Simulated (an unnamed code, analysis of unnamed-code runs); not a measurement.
# Preparing SrCl2 (Fm-3m) as a host crystal, part 2 of 2

Aim: the runs on the perfect crystal SrCl2 (Fm-3m) that a defect calculation needs first.

unnamed code; plane-wave PAW DFT, LDA; single point of the host's primitive cell on a dense mesh (the session's first sound run).

So far: Set-up; Primitive cell on a dense mesh; Self-consistent run; Defect free supercell relaxed from its symmetric sites.

## (5) Defect free supercell relaxed from displaced atoms

This step: plane-wave PAW DFT, LDA; relaxation of the defect-free supercell from random displacements, a test of the host's stability (unnamed code).

pristine.rattled/input.yaml

```yaml
crystal:
  lattice:
    - [0.0, 10.2028766363, 10.2028766363]
    - [10.2028766363, 0.0, 10.2028766363]
    - [10.2028766363, 10.2028766363, 0.0]
  atoms:
    - { symbol: Sr, position: [0.0, 0.0, 0.0] }
    - { symbol: Cl, position: [0.25, 0.25, 0.25] }
    - { symbol: Cl, position: [0.0833333333, 0.0833333333, 0.0833333333] }
    - { symbol: Sr, position: [0.0, 0.0, 0.3333333333] }
    - { symbol: Cl, position: [0.25, 0.25, 0.5833333333] }
    - { symbol: Cl, position: [0.0833333333, 0.0833333333, 0.4166666667] }
    - { symbol: Sr, position: [0.0, 0.0, 0.6666666667] }
    - { symbol: Cl, position: [0.25, 0.25, 0.9166666667] }
    - { symbol: Cl, position: [0.0833333333, 0.0833333333, 0.75] }
    - { symbol: Sr, position: [0.0, 0.3333333333, 0.0] }
    - { symbol: Cl, position: [0.25, 0.5833333333, 0.25] }
    - { symbol: Cl, position: [0.0833333333, 0.4166666667, 0.0833333333] }
    - { symbol: Sr, position: [0.0, 0.3333333333, 0.3333333333] }
    - { symbol: Cl, position: [0.25, 0.5833333333, 0.5833333333] }
    - { symbol: Cl, position: [0.0833333333, 0.4166666667, 0.4166666667] }
    - { symbol: Sr, position: [0.0, 0.3333333333, 0.6666666667] }
    - { symbol: Cl, position: [0.25, 0.5833333333, 0.9166666667] }
    - { symbol: Cl, position: [0.0833333333, 0.4166666667, 0.75] }
    - { symbol: Sr, position: [0.0, 0.6666666667, 0.0] }
    - { symbol: Cl, position: [0.25, 0.9166666667, 0.25] }
    - { symbol: Cl, position: [0.0833333333, 0.75, 0.0833333333] }
    - { symbol: Sr, position: [0.0, 0.6666666667, 0.3333333333] }
    - { symbol: Cl, position: [0.25, 0.9166666667, 0.5833333333] }
    - { symbol: Cl, position: [0.0833333333, 0.75, 0.4166666667] }
    - { symbol: Sr, position: [0.0, 0.6666666667, 0.6666666667] }
    - { symbol: Cl, position: [0.25, 0.9166666667, 0.9166666667] }
    - { symbol: Cl, position: [0.0833333333, 0.75, 0.75] }
    - { symbol: Sr, position: [0.3333333333, 0.0, 0.0] }
    - { symbol: Cl, position: [0.5833333333, 0.25, 0.25] }
    - { symbol: Cl, position: [0.4166666667, 0.0833333333, 0.0833333333] }
    - { symbol: Sr, position: [0.3333333333, 0.0, 0.3333333333] }
    - { symbol: Cl, position: [0.5833333333, 0.25, 0.5833333333] }
    - { symbol: Cl, position: [0.4166666667, 0.0833333333, 0.4166666667] }
    - { symbol: Sr, position: [0.3333333333, 0.0, 0.6666666667] }
    - { symbol: Cl, position: [0.5833333333, 0.25, 0.9166666667] }
    - { symbol: Cl, position: [0.4166666667, 0.0833333333, 0.75] }
    - { symbol: Sr, position: [0.3333333333, 0.3333333333, 0.0] }
    - { symbol: Cl, position: [0.5833333333, 0.5833333333, 0.25] }
    - { symbol: Cl, position: [0.4166666667, 0.4166666667, 0.0833333333] }
    - { symbol: Sr, position: [0.3333333333, 0.3333333333, 0.3333333333] }
    - { symbol: Cl, position: [0.5833333333, 0.5833333333, 0.5833333333] }
    - { symbol: Cl, position: [0.4166666667, 0.4166666667, 0.4166666667] }
    - { symbol: Sr, position: [0.3333333333, 0.3333333333, 0.6666666667] }
    - { symbol: Cl, position: [0.5833333333, 0.5833333333, 0.9166666667] }
    - { symbol: Cl, position: [0.4166666667, 0.4166666667, 0.75] }
    - { symbol: Sr, position: [0.3333333333, 0.6666666667, 0.0] }
    - { symbol: Cl, position: [0.5833333333, 0.9166666667, 0.25] }
    - { symbol: Cl, position: [0.4166666667, 0.75, 0.0833333333] }
    - { symbol: Sr, position: [0.3333333333, 0.6666666667, 0.3333333333] }
    - { symbol: Cl, position: [0.5833333333, 0.9166666667, 0.5833333333] }
    - { symbol: Cl, position: [0.4166666667, 0.75, 0.4166666667] }
    - { symbol: Sr, position: [0.3333333333, 0.6666666667, 0.6666666667] }
    - { symbol: Cl, position: [0.5833333333, 0.9166666667, 0.9166666667] }
    - { symbol: Cl, position: [0.4166666667, 0.75, 0.75] }
    - { symbol: Sr, position: [0.6666666667, 0.0, 0.0] }
    - { symbol: Cl, position: [0.9166666667, 0.25, 0.25] }
    - { symbol: Cl, position: [0.75, 0.0833333333, 0.0833333333] }
    - { symbol: Sr, position: [0.6666666667, 0.0, 0.3333333333] }
    - { symbol: Cl, position: [0.9166666667, 0.25, 0.5833333333] }
    - { symbol: Cl, position: [0.75, 0.0833333333, 0.4166666667] }
    - { symbol: Sr, position: [0.6666666667, 0.0, 0.6666666667] }
    - { symbol: Cl, position: [0.9166666667, 0.25, 0.9166666667] }
    - { symbol: Cl, position: [0.75, 0.0833333333, 0.75] }
    - { symbol: Sr, position: [0.6666666667, 0.3333333333, 0.0] }
    - { symbol: Cl, position: [0.9166666667, 0.5833333333, 0.25] }
    - { symbol: Cl, position: [0.75, 0.4166666667, 0.0833333333] }
    - { symbol: Sr, position: [0.6666666667, 0.3333333333, 0.3333333333] }
    - { symbol: Cl, position: [0.9166666667, 0.5833333333, 0.5833333333] }
    - { symbol: Cl, position: [0.75, 0.4166666667, 0.4166666667] }
    - { symbol: Sr, position: [0.6666666667, 0.3333333333, 0.6666666667] }
    - { symbol: Cl, position: [0.9166666667, 0.5833333333, 0.9166666667] }
    - { symbol: Cl, position: [0.75, 0.4166666667, 0.75] }
    - { symbol: Sr, position: [0.6666666667, 0.6666666667, 0.0] }
    - { symbol: Cl, position: [0.9166666667, 0.9166666667, 0.25] }
    - { symbol: Cl, position: [0.75, 0.75, 0.0833333333] }
    - { symbol: Sr, position: [0.6666666667, 0.6666666667, 0.3333333333] }
    - { symbol: Cl, position: [0.9166666667, 0.9166666667, 0.5833333333] }
    - { symbol: Cl, position: [0.75, 0.75, 0.4166666667] }
    - { symbol: Sr, position: [0.6666666667, 0.6666666667, 0.6666666667] }
    - { symbol: Cl, position: [0.9166666667, 0.9166666667, 0.9166666667] }
    - { symbol: Cl, position: [0.75, 0.75, 0.75] }
basis:
  ecutwfc: 420
  xc_grid: 2
hamiltonian:
  xc: lda
kpoints:
  mp_grid: { grid: [1, 1, 1] }
scf:
  occupations: { method: fermi_dirac, width: 0.01 }
  max_iter: 80
output:
  forces: true
relax:
  f_tol: 0.01
  max_steps: 120
  random_displacement: { amplitude: 0.08, seed: 57 }
checkpoint:
  write: "../pristine.rattled.run"
  compress: false
  write_wavefunctions: false
  write_every: 100000
```

Run with:

```console
dft run input.yaml --threads 4 --pin off --max-ram 7536MiB --backend cpu --events-out ev --progress --plain --runs-dir out
```

Numbers of over 12 decimals in the logs are rounded to 6 here.

Output:

```text
[...]
Crystal: 81 atoms, lattice volume = 2124.212 Å³
Basis set: ecut = 420 eV, 41391 PW (Γ), exchange–correlation on 200×200×200 points (8 copies of the dense FFT grid, shifted against one another)
Bands: 405, of which v1, the nominal top of the filled ones, is band 324 counted from 1 (323 counted from 0)
Symmetry: 1 space group operations
k-points: 1
[...]
SCF iter   1: F=—  HF=-149581.735474 eV  |F-HF|=—  |Δ(HF+E_count)|=         —  Δρ=6.37e-3  dr2=8.44e-1  ethr=1.77e-3  ⟨swp⟩=13.0  Hψ=2535  notcnv=0  defer=5
[...]
SCF iter   7: F=-149581.479046 eV  HF=-149581.479046 eV  |F-HF|=4.95e-9  |Δ(HF+E_count)|=   1.55e-6  Δρ=2.22e-6  dr2=9.26e-8  ethr=3.86e-10  ⟨swp⟩=3.0  Hψ=1057  notcnv=0
SCF 1 converged in 7 iterations: F = -149581.479046 eV  dr2 = 9.26e-8
[...]
relax step   1: F+E_penalty+E_count = -149581.47904602 eV  Δ(F+E_penalty+E_count) = +0.000e0 eV  max|allowed force component| = 5.588e-1 eV/Å  Δτ_max = 0.0000 Å  (7 SCF iters, dr2 threshold 2.50e-6 eV, accepted)
[... the SCF cycles and remarks between the steps are left out from here to the last step ...]
relax step   2: F+E_penalty+E_count = -149582.32427009 eV  Δ(F+E_penalty+E_count) = -8.452e-1 eV  max|allowed force component| = 3.374e-1 eV/Å  Δτ_max = 0.1463 Å  (6 SCF iters, dr2 threshold 1.95e-5 eV, accepted)
relax step   3: F+E_penalty+E_count = -149582.50517473 eV  Δ(F+E_penalty+E_count) = -1.809e-1 eV  max|allowed force component| = 6.264e-3 eV/Å  Δτ_max = 0.0723 Å  (5 SCF iters, dr2 threshold 7.11e-6 eV, accepted)
iter 1 solved again at ethr=6.06e-10 eV; its pass at ethr=3.10e-3 eV (dr2=3.93e-6 eV) is discarded
[...]
SCF iter   3: F=-149582.505175 eV  HF=-149582.505175 eV  |F-HF|=1.54e-8  |Δ(HF+E_count)|=   7.64e-7  Δρ=1.11e-6  dr2=4.90e-8  ethr=1.54e-11  ⟨swp⟩=3.0  Hψ=1476  notcnv=0
SCF 4 converged in 3 iterations: F = -149582.505175 eV  dr2 = 4.90e-8
relax step   4: F+E_penalty+E_count = -149582.50517518 eV  Δ(F+E_penalty+E_count) = -4.471e-7 eV  max|allowed force component| = 6.142e-3 eV/Å  Δτ_max = 0.0000 Å  (3 SCF iters, accepted)
SCF converged after 3 iterations
Free energy (F): -149582.505175 eV
[...]
Internal energy: -149582.505175 eV  (E = F + TS)
E sigma→0 (E₀):  -149582.505175 eV
Fermi energy:    6.106576 eV
[...]
--- Forces (eV/Å), atoms counted from 1 ---
  atom   1  Sr    -0.00171261    -0.00026637    -0.00078806
  atom   2  Cl     0.00236921     0.00095668    -0.00442009
  atom   3  Cl     0.00078061     0.00122832    -0.00054032
  atom   4  Sr    -0.00614189     0.00313864     0.00168329
  atom   5  Cl    -0.00338226     0.00360049     0.00076713
  atom   6  Cl     0.00005052    -0.00018251    -0.00210359
  atom   7  Sr     0.00409047    -0.00062351     0.00365878
  atom   8  Cl    -0.00118423    -0.00221611    -0.00216550
  atom   9  Cl     0.00161481     0.00036314    -0.00051912
  atom  10  Sr    -0.00267188    -0.00148690    -0.00123568
  atom  11  Cl    -0.00001575    -0.00216529     0.00327703
  atom  12  Cl     0.00067185    -0.00423908    -0.00224989
  atom  13  Sr     0.00076664    -0.00262095    -0.00237111
  atom  14  Cl     0.00122645     0.00081845    -0.00033104
  atom  15  Cl     0.00017014     0.00240654     0.00284943
  atom  16  Sr     0.00115846    -0.00136463    -0.00113429
  atom  17  Cl     0.00260951     0.00152029     0.00239878
  atom  18  Cl    -0.00103601    -0.00100378     0.00186434
  atom  19  Sr    -0.00091126     0.00089736     0.00038668
  atom  20  Cl    -0.00196617     0.00103205     0.00156644
  atom  21  Cl     0.00179913    -0.00160625    -0.00107341
  atom  22  Sr     0.00151877     0.00061901    -0.00271177
  atom  23  Cl    -0.00153740    -0.00044083     0.00454464
  atom  24  Cl    -0.00128240     0.00245845    -0.00298009
  atom  25  Sr     0.00202795     0.00004081     0.00008013
  atom  26  Cl     0.00357877    -0.00044020     0.00022435
  atom  27  Cl    -0.00000541    -0.00239597     0.00059816
  atom  28  Sr    -0.00029002     0.00308788     0.00248529
  atom  29  Cl     0.00084251    -0.00242285     0.00150461
  atom  30  Cl     0.00245015     0.00147368     0.00249526
  atom  31  Sr    -0.00216619    -0.00300207    -0.00182629
  atom  32  Cl    -0.00047406    -0.00133196    -0.00061056
  atom  33  Cl    -0.00141757    -0.00248889     0.00263785
  atom  34  Sr     0.00371717     0.00030504    -0.00455293
  atom  35  Cl    -0.00160086    -0.00011693    -0.00083708
  atom  36  Cl    -0.00322376     0.00212092     0.00004018
  atom  37  Sr    -0.00101930    -0.00093117     0.00396838
  atom  38  Cl    -0.00028859    -0.00120697    -0.00439560
  atom  39  Cl    -0.00077786    -0.00040198    -0.00253052
  atom  40  Sr     0.00036837    -0.00291002     0.00041924
[...]
atom  70  Sr     0.00162595     0.00124335     0.00166457
  atom  71  Cl    -0.00169174    -0.00142392     0.00241992
  atom  72  Cl    -0.00077009     0.00177492     0.00217136
  atom  73  Sr    -0.00011244     0.00040972    -0.00154604
  atom  74  Cl     0.00226145     0.00329592    -0.00153731
  atom  75  Cl    -0.00071399     0.00174408    -0.00165239
  atom  76  Sr     0.00149333     0.00169523    -0.00030547
  atom  77  Cl    -0.00348450    -0.00103403    -0.00357876
  atom  78  Cl     0.00242829    -0.00089807    -0.00034912
  atom  79  Sr     0.00314712     0.00200579     0.00163061
  atom  80  Cl     0.00065332    -0.00047165    -0.00479901
  atom  81  Cl     0.00142742    -0.00333062    -0.00227340
  max |Σ_I F_I| component: 3.64e-5 eV/Å
--- Relaxed structure (4 steps of the walk, 4 accepted, 0 SCFs on fresh bases) ---
  F+E_penalty+E_count = -149582.50517518 eV   max|allowed force component| = 6.142e-3 eV/Å
  atoms:
    - { symbol: Sr, position: [0.000479, 0.000606, -0.000762] }
    - { symbol: Cl, position: [0.250828, 0.250437, 0.249243] }
    - { symbol: Cl, position: [0.083698, 0.083909, 0.082634] }
    - { symbol: Sr, position: [0.000246, 0.000625, 0.332787] }
    - { symbol: Cl, position: [0.250354, 0.250636, 0.582646] }
    - { symbol: Cl, position: [0.083934, 0.083842, 0.415981] }
    - { symbol: Sr, position: [0.000530, 0.000227, 0.666107] }
    - { symbol: Cl, position: [0.250524, 0.250477, 0.916075] }
    - { symbol: Cl, position: [0.083938, 0.083797, 0.749268] }
    - { symbol: Sr, position: [0.000467, 0.333869, -0.000497] }
    - { symbol: Cl, position: [0.250494, 0.583575, 0.249496] }
    - { symbol: Cl, position: [0.083978, 0.417003, 0.082861] }
    - { symbol: Sr, position: [0.000679, 0.333718, 0.332761] }
    - { symbol: Cl, position: [0.250504, 0.583770, 0.582445] }
    - { symbol: Cl, position: [0.083766, 0.417038, 0.416008] }
    - { symbol: Sr, position: [0.000456, 0.333728, 0.666054] }
    - { symbol: Cl, position: [0.250489, 0.583601, 0.915953] }
    - { symbol: Cl, position: [0.083765, 0.417080, 0.749515] }
    - { symbol: Sr, position: [0.000489, 0.667107, -0.000605] }
    - { symbol: Cl, position: [0.250263, 0.917231, 0.249389] }
    - { symbol: Cl, position: [0.083975, 0.750415, 0.082597] }
    - { symbol: Sr, position: [0.000621, 0.667136, 0.332523] }
    - { symbol: Cl, position: [0.250372, 0.916968, 0.582839] }
    - { symbol: Cl, position: [0.083712, 0.750662, 0.415900] }
    - { symbol: Sr, position: [0.000542, 0.667041, 0.665946] }
    - { symbol: Cl, position: [0.250560, 0.917003, 0.915904] }
    - { symbol: Cl, position: [0.083825, 0.750216, 0.749440] }
    - { symbol: Sr, position: [0.333553, 0.000434, -0.000585] }
    - { symbol: Cl, position: [0.583918, 0.250282, 0.249500] }
    - { symbol: Cl, position: [0.417120, 0.083593, 0.082727] }
    - { symbol: Sr, position: [0.333826, 0.000477, 0.332751] }
    - { symbol: Cl, position: [0.583888, 0.250346, 0.582808] }
    - { symbol: Cl, position: [0.417179, 0.083630, 0.416250] }
    - { symbol: Sr, position: [0.333929, 0.000382, 0.665935] }
    - { symbol: Cl, position: [0.583770, 0.250518, 0.916089] }
    - { symbol: Cl, position: [0.416957, 0.083924, 0.749333] }
    - { symbol: Sr, position: [0.333921, 0.333642, -0.000591] }
    - { symbol: Cl, position: [0.583959, 0.583932, 0.249271] }
    - { symbol: Cl, position: [0.417273, 0.417207, 0.082669] }
    - { symbol: Sr, position: [0.333976, 0.333685, 0.332772] }
    - { symbol: Cl, position: [0.583780, 0.583808, 0.582527] }
    - { symbol: Cl, position: [0.417482, 0.417072, 0.415909] }
    - { symbol: Sr, position: [0.333779, 0.333795, 0.666007] }
    - { symbol: Cl, position: [0.583906, 0.584025, 0.915801] }
    - { symbol: Cl, position: [0.417138, 0.417141, 0.749262] }
    - { symbol: Sr, position: [0.333828, 0.667031, -0.000818] }
    - { symbol: Cl, position: [0.583818, 0.917170, 0.249461] }
    - { symbol: Cl, position: [0.417014, 0.750314, 0.082722] }
    - { symbol: Sr, position: [0.333861, 0.667197, 0.332485] }
    - { symbol: Cl, position: [0.583893, 0.916865, 0.582870] }
    - { symbol: Cl, position: [0.417043, 0.750663, 0.415843] }
    - { symbol: Sr, position: [0.333801, 0.667008, 0.665880] }
    - { symbol: Cl, position: [0.583500, 0.917117, 0.916124] }
    - { symbol: Cl, position: [0.417122, 0.750286, 0.749269] }
    - { symbol: Sr, position: [0.667088, 0.000469, -0.000553] }
    - { symbol: Cl, position: [0.917147, 0.250439, 0.249486] }
    - { symbol: Cl, position: [0.750415, 0.083965, 0.082614] }
    - { symbol: Sr, position: [0.667264, 0.000376, 0.332718] }
    - { symbol: Cl, position: [0.917155, 0.250156, 0.582882] }
    - { symbol: Cl, position: [0.750343, 0.083711, 0.416224] }
    - { symbol: Sr, position: [0.667027, 0.000353, 0.666244] }
    - { symbol: Cl, position: [0.917053, 0.250651, 0.916040] }
    - { symbol: Cl, position: [0.750430, 0.083548, 0.749651] }
    - { symbol: Sr, position: [0.667133, 0.333985, -0.000571] }
    - { symbol: Cl, position: [0.917077, 0.583864, 0.249300] }
    - { symbol: Cl, position: [0.750335, 0.417129, 0.082918] }
    - { symbol: Sr, position: [0.667231, 0.333805, 0.332816] }
    - { symbol: Cl, position: [0.917287, 0.583638, 0.582577] }
    - { symbol: Cl, position: [0.750692, 0.417124, 0.416024] }
    - { symbol: Sr, position: [0.667152, 0.333663, 0.666062] }
    - { symbol: Cl, position: [0.917091, 0.583710, 0.916224] }
    - { symbol: Cl, position: [0.750370, 0.417094, 0.749363] }
    - { symbol: Sr, position: [0.667134, 0.667220, -0.000703] }
    - { symbol: Cl, position: [0.917178, 0.917228, 0.249139] }
    - { symbol: Cl, position: [0.750468, 0.750693, 0.082523] }
    - { symbol: Sr, position: [0.667160, 0.667205, 0.332583] }
    - { symbol: Cl, position: [0.917150, 0.917232, 0.582732] }
    - { symbol: Cl, position: [0.750652, 0.750384, 0.415935] }
    - { symbol: Sr, position: [0.667227, 0.666984, 0.665881] }
    - { symbol: Cl, position: [0.917311, 0.917150, 0.915990] }
    - { symbol: Cl, position: [0.750753, 0.750340, 0.749275] }
```

Elapsed: 33 s, on 4 threads of Intel Xeon Platinum 8488C (Sapphire Rapids), shared host; peak memory 2.4 GiB.

The steps of the relaxation:

```tsv
step	energy less that of the first step (eV)	largest force component (eV/Å)
1	0.0000	0.5588
2	-0.8452	0.3374
3	-1.0261	0.0063
4	-1.0261	0.0061
```

The relaxation ends 13 meV an atom lower than the displaced start, with a largest force component of 0.0061 eV/Å.

## (6) Outcome

* supercell relaxed in its symmetry less the displaced and relaxed one: 0.000 eV
* energy an atom at the zone centre alone less that on the dense mesh: 0.001 eV

Step 5: The energy fell by 1.026 eV from the randomly displaced start; the atoms end within 0.005 Å of the sites as typed, once the mean shift is taken out. The displaced cell ends within 0.01 eV of the symmetric one relaxed in its symmetry, so no lower structure shows in this supercell. All at zero temperature.

[Logs are printed without paths, hosts, clocks, repeated set-up lines and the standing remarks that a program may print on its own settings, such as how far it seeks lower states.]

[Hosts, paths, dates, database ids (printed as entryN), source tags and the programs' standing remarks are cut or masked in the printed files.]

[Runs of the host that timed out are not shown.]

[For some hosts the program warned that the k-mesh of the response run may be too coarse for force constants and the static dielectric constant; such warnings are not always shown.]
